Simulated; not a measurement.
## GaAs (F-43m): spin-orbit coupling beyond the local functionals

How far does spin-orbit coupling move the gap of GaAs (F-43m)?

Calculated with the unnamed code; density functionals with and without spin-orbit coupling, plane waves, PAW.

**The experiments to reproduce.**

- Gap 1.51 eV: band-edge emission energy from PL (direct gap at Gamma); photoluminescence, 633 nm excitation; 77 K; bulk crystal (MBE GaAs matrix around a thin InAs wetting layer on semi-insulating GaAs (100)) (“Photoluminescence of InAs/GaAs quantum dots under direct two-photon excitation”, 2020, pmc:7331710).

- Gap 1.42 eV: band-edge photoluminescence emission energy of the GaAs substrate; time-integrated photoluminescence; 300 K; bulk crystal ((001) GaAs substrate beneath GaBiAs epilayers) (“Investigation of the anisotropic electron g factor as a probe of the electronic structure of GaBixAs1-x/GaAs epilayers”, 2014, arxiv:1409.8467).

- Gap 1.412 ± 0.01 eV: direct gap E0 at Gamma from ellipsometry; variable-angle spectroscopic ellipsometry, parametric critical-point fit; 300 K; bulk crystal (semi-insulating GaAs(001) reference substrate with native oxide) (“Evidence of valence band perturbations in GaAsN/GaAs(001): A combined variable-angle spectroscopic ellipsometry and modulated photoreflectance investigation”, 2008, arxiv:0805.2212).

- Gap 1.418 ± 0.005 eV: direct gap E0 at Gamma from PR; modulated photoreflectance, low-field lineshape fit; 300 K; bulk crystal (semi-insulating GaAs(001) reference substrate) (“Evidence of valence band perturbations in GaAsN/GaAs(001): A combined variable-angle spectroscopic ellipsometry and modulated photoreflectance investigation”, 2008, arxiv:0805.2212).

### 1. The structure

Symmetry: F-43m, No. 216, cubic system. Conventional cell: a = 5.654 Å, b = 5.654 Å, c = 5.654 Å, α = 90.00°, β = 90.00°, γ = 90.00°. Ga has 4 As at 2.45 Å nearest. Nearest to As lie 4 Ga at 2.45 Å. Farther neighbours are not listed.

The cell and positions come from the Crystallography Open Database and are kept as given unless a step says otherwise. The default PAW set here is soft_1. Its files were made with PBE.

### 2. HSE06, 4×4×4 mesh

This step: DFT, HSE06, plane waves, PAW.

Input file input.yaml:

```yaml
crystal:
  lattice:
    - [0.0, 2.82685, 2.82685]
    - [2.82685, 0.0, 2.82685]
    - [2.82685, 2.82685, 0.0]
  atoms:
    - { symbol: Ga, position: [0.0, 0.0, 0.0] }
    - { symbol: As, position: [0.25, 0.25, 0.25] }
kpoints:
  mp_grid: { grid: [4, 4, 4] }
  band_path:
    path:
      - [0.0, 0.0, 0.0]
      - [-0.5, -0.5, 0.0]
      - [-0.375, -0.375, 0.25]
      - [-0.375, 0.0, 0.375]
      - [0.0, 0.0, 0.5]
      - [-0.5, -0.25, 0.25]
    npoints: 1
hamiltonian:
  xc: hse06
  pseudopotentials: { kind: paw, paw: { folder: "./paw" } }
scf:
  occupations: { method: fixed }
  n_extra_bands: 4
output:
  eigenvalues: true
```

The run is started by

```bash
dft run input.yaml --threads 3 --pin off --max-ram 92160MiB --backend cuda --events-out ev --progress --plain --runs-dir out --devices 1 --max-vram 13GiB
```

Numbers of over 12 decimals in the logs are rounded to 6 here.

Output:

```text
scf.n_extra_bands = 4 over 14 filled bands (N_el = 28.0): the run solves 18 bands
GPUs: using 1 of 1 available (devices: 1).
Engine: dft, x86_64-unknown-linux-gnu
Pseudopotentials: kind: paw
Pseudopotential: Ga, paw, valence charge 13, recommended cutoff 420 eV (normal), <dir>
Pseudopotential: As, paw, valence charge 15, recommended cutoff 420 eV (normal), <dir>
Functional definition: HSE06
  parameter a = 0.25
  parameter omega = 0.11/bohr
  exchange = pbe_x - a*pbe_x_sr(omega) + a*exact_x_sr(omega)
  correlation = pbe_c
davidson cushion auto → on  (no smearing: the cushion is to keep the highest requested band from converging to the state above it; pin scf.eigensolver.cushion to override)
device memory: the entry about to start is reckoned to put 0.8 GiB on a device that reports 72.0 GiB free (of which the cap on the GPU budget leaves the run 13.0 GiB)
GPU FFT provider: cuFFT
GPU libraries: cuBLAS 13.8.2, cuFFT 12.4.0, cuSOLVER 12.3.4
Crystal: 2 atoms, lattice volume = 45.179 Å³
Basis set: ecut = 420 eV, 893 PW (Γ)
Bands: 18, of which v1, the nominal top of the filled ones, is band 14 counted from 1 (13 counted from 0)
Symmetry: 24 space group operations
Space group: F-43m (ITA 216), of the structure as read, at distance tolerance 3.6e-5 Å
k-points: 8 of 64 (time reversal used)
Non-local potential: Ga, projectors of the file, l = 0: 2, l = 1: 2, l = 2: 3, l = 3: 1
Non-local potential: As, projectors of the file, l = 0: 2, l = 1: 2, l = 2: 3, l = 3: 1
PAW form: soft (Blöchl's): semilocal exchange-correlation on the pseudo side does not see the compensation charge
PAW frozen core: Ga, regenerated for the run's functional, and the local potential with it (the file was generated under x = pbe(κ = 0.804, μ = 0.219515), c = pbe(β = 0.066725))
PAW frozen core: As, regenerated for the run's functional, and the local potential with it (the file was generated under x = pbe(κ = 0.804, μ = 0.219515), c = pbe(β = 0.066725))
PAW one-centre angular grid: Ga, 590 points (default); XC on 64 Gauss nodes
PAW one-centre angular grid: As, 590 points (default); XC on 64 Gauss nodes
Initial density: superposition of atomic densities (chi_scale 0.1, normalization cell, long waves kept (reshape's long-wave potential 0.00 eV rms))
Initial wavefunctions: pseudopotential atomic-orbital guess
GPU buffer pool allocated for 19683 grid points (all kernels)
GPU transforms: local potential and band sums: pruned to the plane-wave sphere, on 25×27×27
Functional: x = pbe(κ = 0.804, μ = 0.219515), c = pbe(β = 0.066725), warm-up for x = pbe(κ = 0.804, μ = 0.219515) + 0.25 (exact − pbe) at short range (hse, ω = 0.207870 Å⁻¹), c = pbe(β = 0.066725); HSE06 as pw.x's `hse` composes it (authors' and Libxc's form: `xc: wpbeh`)
[...]
GPU buffer pool allocated for 19683 grid points (all kernels)
GPU transforms: local potential and band sums: pruned to the plane-wave sphere, on 25×27×27
Exchange kernel: α = 0.2500, screened, ω = 0.2079 Å⁻¹, Wigner–Seitz truncation, v(0) = 1026.8140 eV·Å³, q-mesh 4×4×4, nearest image of the exchange supercell L = 15.99 Å, pair-density grid 15×15×15, without the augmentation charges, whose exchange is taken in its separable form by FFT convolution over the k-point mesh (sized by the pseudopotential files, 24×24×24 at the most), smooth part of the exact exchange by density-matrix convolution in up to 1.35 GiB of GPU memory as planned if the GPU has room (build and FFT work areas not counted)
Frozen-core exchange: fock
SCF iter   1: F=—  HF=-8641.461534 eV  |F-HF|=—  |Δ(HF+E_count)|=         —  Δρ=6.97e-5  dr2=1.29e-6  ethr=1.31e-6  ⟨swp⟩=3.0  Hψ=337  notcnv=0
preconditioner: auto → none  [insulator: Δε(μ)=1.473 eV  Ē_g=17.958 eV  n_scr=14 (ndim 8)  ℏωp=23.4 eV  f_vac=0.088]
SCF iter   2: F=—  HF=-8641.461536 eV  |F-HF|=—  |Δ(HF+E_count)|=   2.53e-6  Δρ=3.40e-5  dr2=5.24e-7  ethr=3.59e-9  ⟨swp⟩=4.0  Hψ=594  notcnv=0
SCF iter   3: F=-8641.461536 eV  HF=-8641.461536 eV  |F-HF|=3.58e-8  |Δ(HF+E_count)|=   1.32e-7  Δρ=1.58e-5  dr2=8.39e-8  ethr=1.54e-9  ⟨swp⟩=3.0  Hψ=364  notcnv=0
SCF 3 converged in 3 iterations: F = -8641.461536 eV  dr2 = 8.39e-8
hybrid outer 2: dexx = +1.559e-6 eV, tail = 2.13e-7 eV, Δε = 3.26e-3 eV (about 2.55e-4 eV left of the loop's levels)
device memory: the entry about to start is reckoned to put 0.3 GiB on a device that reports 70.3 GiB free (of which the cap on the GPU budget leaves the run 13.0 GiB)
NSCF: frozen V_eff on 6 k-points
hybrid SCF converged: 2 outer / 10 inner (+6 warm-up), last move |dexx| = 1.56e-6 eV, tail = 2.13e-7 eV
Stability not checked: this state was not tested for a lower state beside it, because the functional holds exact exchange (a hybrid, or Hartree-Fock), whose exchange loop this test does not read (fock_operator; see scf.lower_state_search)
Free energy (F): -8641.461536 eV
Frozen-core exchange: fock
Harris-Foulkes:  -8641.461536 eV  (|F-HF|=3.58e-8)
Internal energy: -8641.461536 eV  (E = F + TS)
E sigma→0 (E₀):  -8641.461536 eV
Fermi energy:    7.529510 eV
--- Per-component energies (eV) ---
  E_band       = -393.775043
  E_kinetic    = 208.573480
  E_local      = -3662.373296  (includes V_loc(G=0)·N_el)
  E_nonlocal   = -486.438295
  E_hartree    = 2140.309746
  E_xc         = -108.063380
  E_vxc        = -104.238042  (∫ρ·V_xc dr)
  E_exx        = -109.415227  (= α·E_x^exact, valence–valence)
  E_paw        = -3924.678551  (= ΣΔE_a)
  E_vpaw       = -411.079076  (= ΣTr[D̂ρ^β])
  E_aug_tail   = -0.000242  (compensation charges beyond the density's cutoff)
  E_ewald      = -2698.727786
  E_core_change = -0.647986  (= ΣΔE_core)
  E_smearing   = -0.000000  (= −TS)
  E_closure    = -0.000000  (closes the sum)
  Σ components = -8641.461536   (vs F -8641.461536, Δ=-1.82e-12)
--- Band table (eV; the first three rows and the last of 8) ---
  k-point 0: bands = [... 10 lower, -6.3955, 7.5295, 7.5295, 7.5295, 9.0035, 12.0729, 12.0729, 12.0729]
  k-point 1: bands = [... 10 lower, -5.6479, 3.1519, 6.8075, 6.8075, 9.8168, 12.9905, 12.9905, 14.4821]
  k-point 2: bands = [... 10 lower, -4.4700, 0.3327, 6.2973, 6.2973, 9.3274, 12.9946, 12.9946, 16.1812]
  k-point 7: bands = [... 10 lower, -3.5824, 0.3749, 3.7080, 3.9419, 12.9978, 13.1754, 13.9272, 14.4023]
```

Elapsed: 24 s, on 1 × NVIDIA H100 80GB HBM3 (shared by 6 runs) with 3 threads of AMD EPYC 7R13 (Zen 3), shared host; peak memory 1 GiB.

In the SCF lines HF is the Harris–Foulkes energy and dr2 the Hartree energy of the density residual, in eV; the loop may stop once dr2 is under the threshold and the program's other checks hold. Hψ counts applications of the Hamiltonian.

Numbers from this step:

```yaml
gap: 1.474 eV
valence_top_at: Γ
conduction_bottom_at: Γ
least_direct_gap: 1.474 eV
exact_exchange_fraction: 0.25
```

The gap is direct, at Γ.

### 3. HSE06+SOC, 4×4×4 mesh

Spin-orbit coupling can split or shift the edges; a non-collinear run measures by how much.

This step: DFT, HSE06 with spin-orbit coupling, plane waves, PAW.

input.yaml, the sections that differ from step 2:

```yaml
hamiltonian:
  xc: hse06
  pseudopotentials: { kind: paw_fr, paw: { folder: "./paw" } }
scf:
  occupations: { method: fermi_dirac, width: 0.02 }
  n_extra_bands: 8
magnetization:
  noncollinear: true
  spin_orbit: true
# crystal, kpoints, output: as in step 2
```

Output:

```text
[...]
GPUs: using 1 of 1 available (devices: 1).
[...]
non-collinear run that drives no moment, with spin-orbit: no starting moment large enough to seed its density (crystal.atoms[].spin), no starting occupations that ask for one, no magnetisation constraint and no magnetic field, so the semilocal B_xc is pinned to zero
[...]
GPU FFT provider: cuFFT
GPU libraries: cuBLAS 13.8.2, cuFFT 12.4.0, cuSOLVER 12.3.4
Crystal: 2 atoms, lattice volume = 45.179 Å³
Basis set: ecut = 420 eV, 893 PW (Γ)
Bands: 36, of which v1, the nominal top of the filled ones, is band 28 counted from 1 (27 counted from 0)
Symmetry: 24 space group operations + 24 with time reversal
[...]
k-points: 8 of 64 (time reversal used)
Projection manifold: j_resolved (fully-relativistic pseudo-atomic orbitals)
[...]
GPU buffer pool allocated for 19683 grid points (all kernels)
[...]
SCF iter   1: F=—  HF=-8639.927039 eV  |F-HF|=—  |Δ(HF+E_count)|=         —  Δρ=4.55e-2  dr2=5.15e-1  dr2_m=0.00e0 (ungated)  ethr=1.00e-1  |M|=0.00e0 ∫|m|=0.00e0 μB  |m|>n=0.0e0 m-floor=0.0e0 τ_xc=0.0e0  β_m=0.30  ⟨swp⟩=4.4  Hψ=981  notcnv=0
[...]
SCF iter   6: F=-8639.881360 eV  HF=-8639.881360 eV  |F-HF|=3.79e-8  |Δ(HF+E_count)|=   6.85e-6  Δρ=5.83e-5  dr2=2.09e-6  dr2_m=0.00e0 (ungated)  ethr=2.37e-7  |M|=0.00e0 ∫|m|=0.00e0 μB  |m|>n=0.0e0 m-floor=0.0e0 τ_xc=0.0e0  ⟨swp⟩=4.0  Hψ=727  notcnv=0
SCF 1 stopped early in 6 iterations: F = -8639.881360 eV  dr2 = 2.09e-6
[...]
GPU FFT provider: cuFFT
GPU libraries: cuBLAS 13.8.2, cuFFT 12.4.0, cuSOLVER 12.3.4
Projection manifold: j_resolved (fully-relativistic pseudo-atomic orbitals)
[...]
GPU buffer pool allocated for 19683 grid points (all kernels)
[...]
Frozen-core exchange: fock
SCF iter   1: F=—  HF=-8640.125322 eV  |F-HF|=—  |Δ(HF+E_count)|=         —  Δρ=1.38e-2  dr2=3.34e-2  dr2_m=0.00e0 (ungated)  ethr=7.45e-8  |M|=0.00e0 ∫|m|=0.00e0 μB  |m|>n=0.0e0 m-floor=0.0e0 τ_xc=0.0e0  β_m=0.30  ⟨swp⟩=7.0  Hψ=1567  notcnv=0
[...]
SCF iter   7: F=-8640.114612 eV  HF=-8640.114612 eV  |F-HF|=9.99e-8  |Δ(HF+E_count)|=   3.39e-6  Δρ=3.16e-5  dr2=1.45e-6  dr2_m=0.00e0 (ungated)  ethr=4.07e-8  |M|=0.00e0 ∫|m|=0.00e0 μB  |m|>n=0.0e0 m-floor=0.0e0 τ_xc=0.0e0  ⟨swp⟩=3.0  Hψ=562  notcnv=0
SCF 2 stopped early in 7 iterations: F = -8640.114612 eV  dr2 = 1.45e-6
hybrid outer 1: dexx = +1.020e-2 eV, tail = 5.87e-5 eV
GPU FFT provider: cuFFT
GPU libraries: cuBLAS 13.8.2, cuFFT 12.4.0, cuSOLVER 12.3.4
Projection manifold: j_resolved (fully-relativistic pseudo-atomic orbitals)
GPU buffer pool allocated for 19683 grid points (all kernels)
[...]
Frozen-core exchange: fock
SCF iter   1: F=—  HF=-8640.114723 eV  |F-HF|=—  |Δ(HF+E_count)|=         —  Δρ=6.15e-5  dr2=1.10e-6  dr2_m=0.00e0 (ungated)  ethr=1.05e-6  |M|=0.00e0 ∫|m|=0.00e0 μB  |m|>n=0.0e0 m-floor=0.0e0 τ_xc=0.0e0  β_m=0.30  ⟨swp⟩=3.2  Hψ=644  notcnv=0
[...]
SCF iter   4: F=-8640.114725 eV  HF=-8640.114725 eV  |F-HF|=8.48e-10  |Δ(HF+E_count)|=   2.88e-8  Δρ=2.46e-6  dr2=6.11e-9  dr2_m=0.00e0 (ungated)  ethr=3.61e-12  |M|=0.00e0 ∫|m|=0.00e0 μB  |m|>n=0.0e0 m-floor=0.0e0 τ_xc=0.0e0  ⟨swp⟩=4.0  Hψ=1604  notcnv=0
eigensolver tolerance schedule calibrated: the retry pair's looser diagonalisation under-reported the residual by θ = 0.31 (0.16/decade); ethr = c·dr2/N_el runs at the constant in force after the calibration composes with the one it found (an armed cap, an earlier calibration), c = 4.0e-2
SCF 3 converged in 4 iterations: F = -8640.114725 eV  dr2 = 6.11e-9
[...]
NSCF: frozen V_eff on 6 k-points
[...]
Magnetization: |M| = 0.0000 μB,  M = (+0.0000, +0.0000, +0.0000) μB
Absolute magnetization: 0.0000 μB (∫|m|)
  site 0: m = (+0.0000, +0.0000, +0.0000) μB, |m| = 0.0000 μB  (R = 1.01 Å)
  site 1: m = (+0.0000, +0.0000, +0.0000) μB, |m| = 0.0000 μB  (R = 1.01 Å)
Free energy (F): -8640.114725 eV
Frozen-core exchange: fock
[...]
Internal energy: -8640.114725 eV  (E = F + TS)
E sigma→0 (E₀):  -8640.114725 eV
Fermi energy:    8.333326 eV
[...]
--- Band table (eV; the first three rows and the last of 8) ---
  k-point 0: bands = [... 24 lower, 7.6486, 7.6486, 7.6486, 7.6486, 9.0042, 9.0042, 11.9454, 11.9454, ... 4 higher]
  k-point 1: bands = [... 24 lower, 6.6922, 6.6922, 6.9178, 6.9211, 9.8160, 9.8160, 12.9291, 12.9291, ... 4 higher]
  k-point 2: bands = [... 24 lower, 6.1835, 6.1835, 6.4069, 6.4069, 9.3272, 9.3272, 12.9538, 12.9538, ... 4 higher]
  k-point 7: bands = [... 24 lower, 3.6334, 3.7688, 3.9233, 3.9672, 12.9461, 12.9983, 13.1458, 13.2510, ... 4 higher]
```

Elapsed: 42 s, on 1 × NVIDIA H100 80GB HBM3 (shared by 6 runs) with 3 threads; peak memory 1.4 GiB; 43 s of CPU time.

Numbers from this step:

| Property | Result |
| --- | --- |
| gap | 1.356 eV |
| valence top at | Γ |
| conduction bottom at | Γ |
| least direct gap | 1.356 eV |
| exact-exchange fraction | 0.25 |

The gap stands −0.12 eV against HSE06.

### 4. Together

Times are wall times on 1 × NVIDIA H100 80GB HBM3 (shared by 6 runs) with 3 threads of AMD EPYC 7R13 (Zen 3), shared host, good to a factor of about two.

| level | gap (eV) | with coupling (eV) | change (eV) | time | with coupling |
| --- | --- | --- | --- | --- | --- |
| HSE06 | 1.47 | 1.36 | −0.12 | 24 s | 42 s |

### 5. What came out

| Item | Value |
| --- | --- |
| HSE06 | 1.47 eV |
| HSE06+SOC | 1.36 eV |

What this shows: Spin-orbit coupling changes the gap by −0.12 eV and the least direct gap by −0.12 eV. Against experiment, by HSE06+SOC: the direct gap of 1.36 eV lies −0.15 eV from the measured 1.51 eV (exciton, 77 K, 2020); the direct gap of 1.36 eV lies −0.06 eV from the measured 1.42 eV (exciton, 300 K, 2014); the direct gap of 1.36 eV lies −0.06 eV from the measured 1.412 ± 0.01 eV (direct, 300 K, 2008); the direct gap of 1.36 eV lies −0.06 eV from the measured 1.418 ± 0.005 eV (direct, 300 K, 2008). An exciton line or allowed optical edge lies below the quasiparticle gap by the binding energy; a forbidden edge can push the onset above it. The lattice is static and excitons are left out.

[Paths, hosts, dates, memory and timing lines, banners, echoed tables and standing remarks are left out of the program output.]

[Logs are printed without paths, hosts, clocks, repeated set-up lines and the standing remarks that a program may print on its own settings, such as how far it seeks lower states.]

[Runs of the session that timed out or met a known fault of the program may be left out.]

[Cells called generated may have been cut or substituted from an entry of the Crystallography Open Database or the Materials Project.]

[Hosts, paths, dates, database ids (printed as entryN), source tags and the programs' standing remarks are cut or masked in the printed files.]

[A measured exciton line marks the direct gap, and lies below it by the binding energy; an indirect gap isn't to be set against it.]
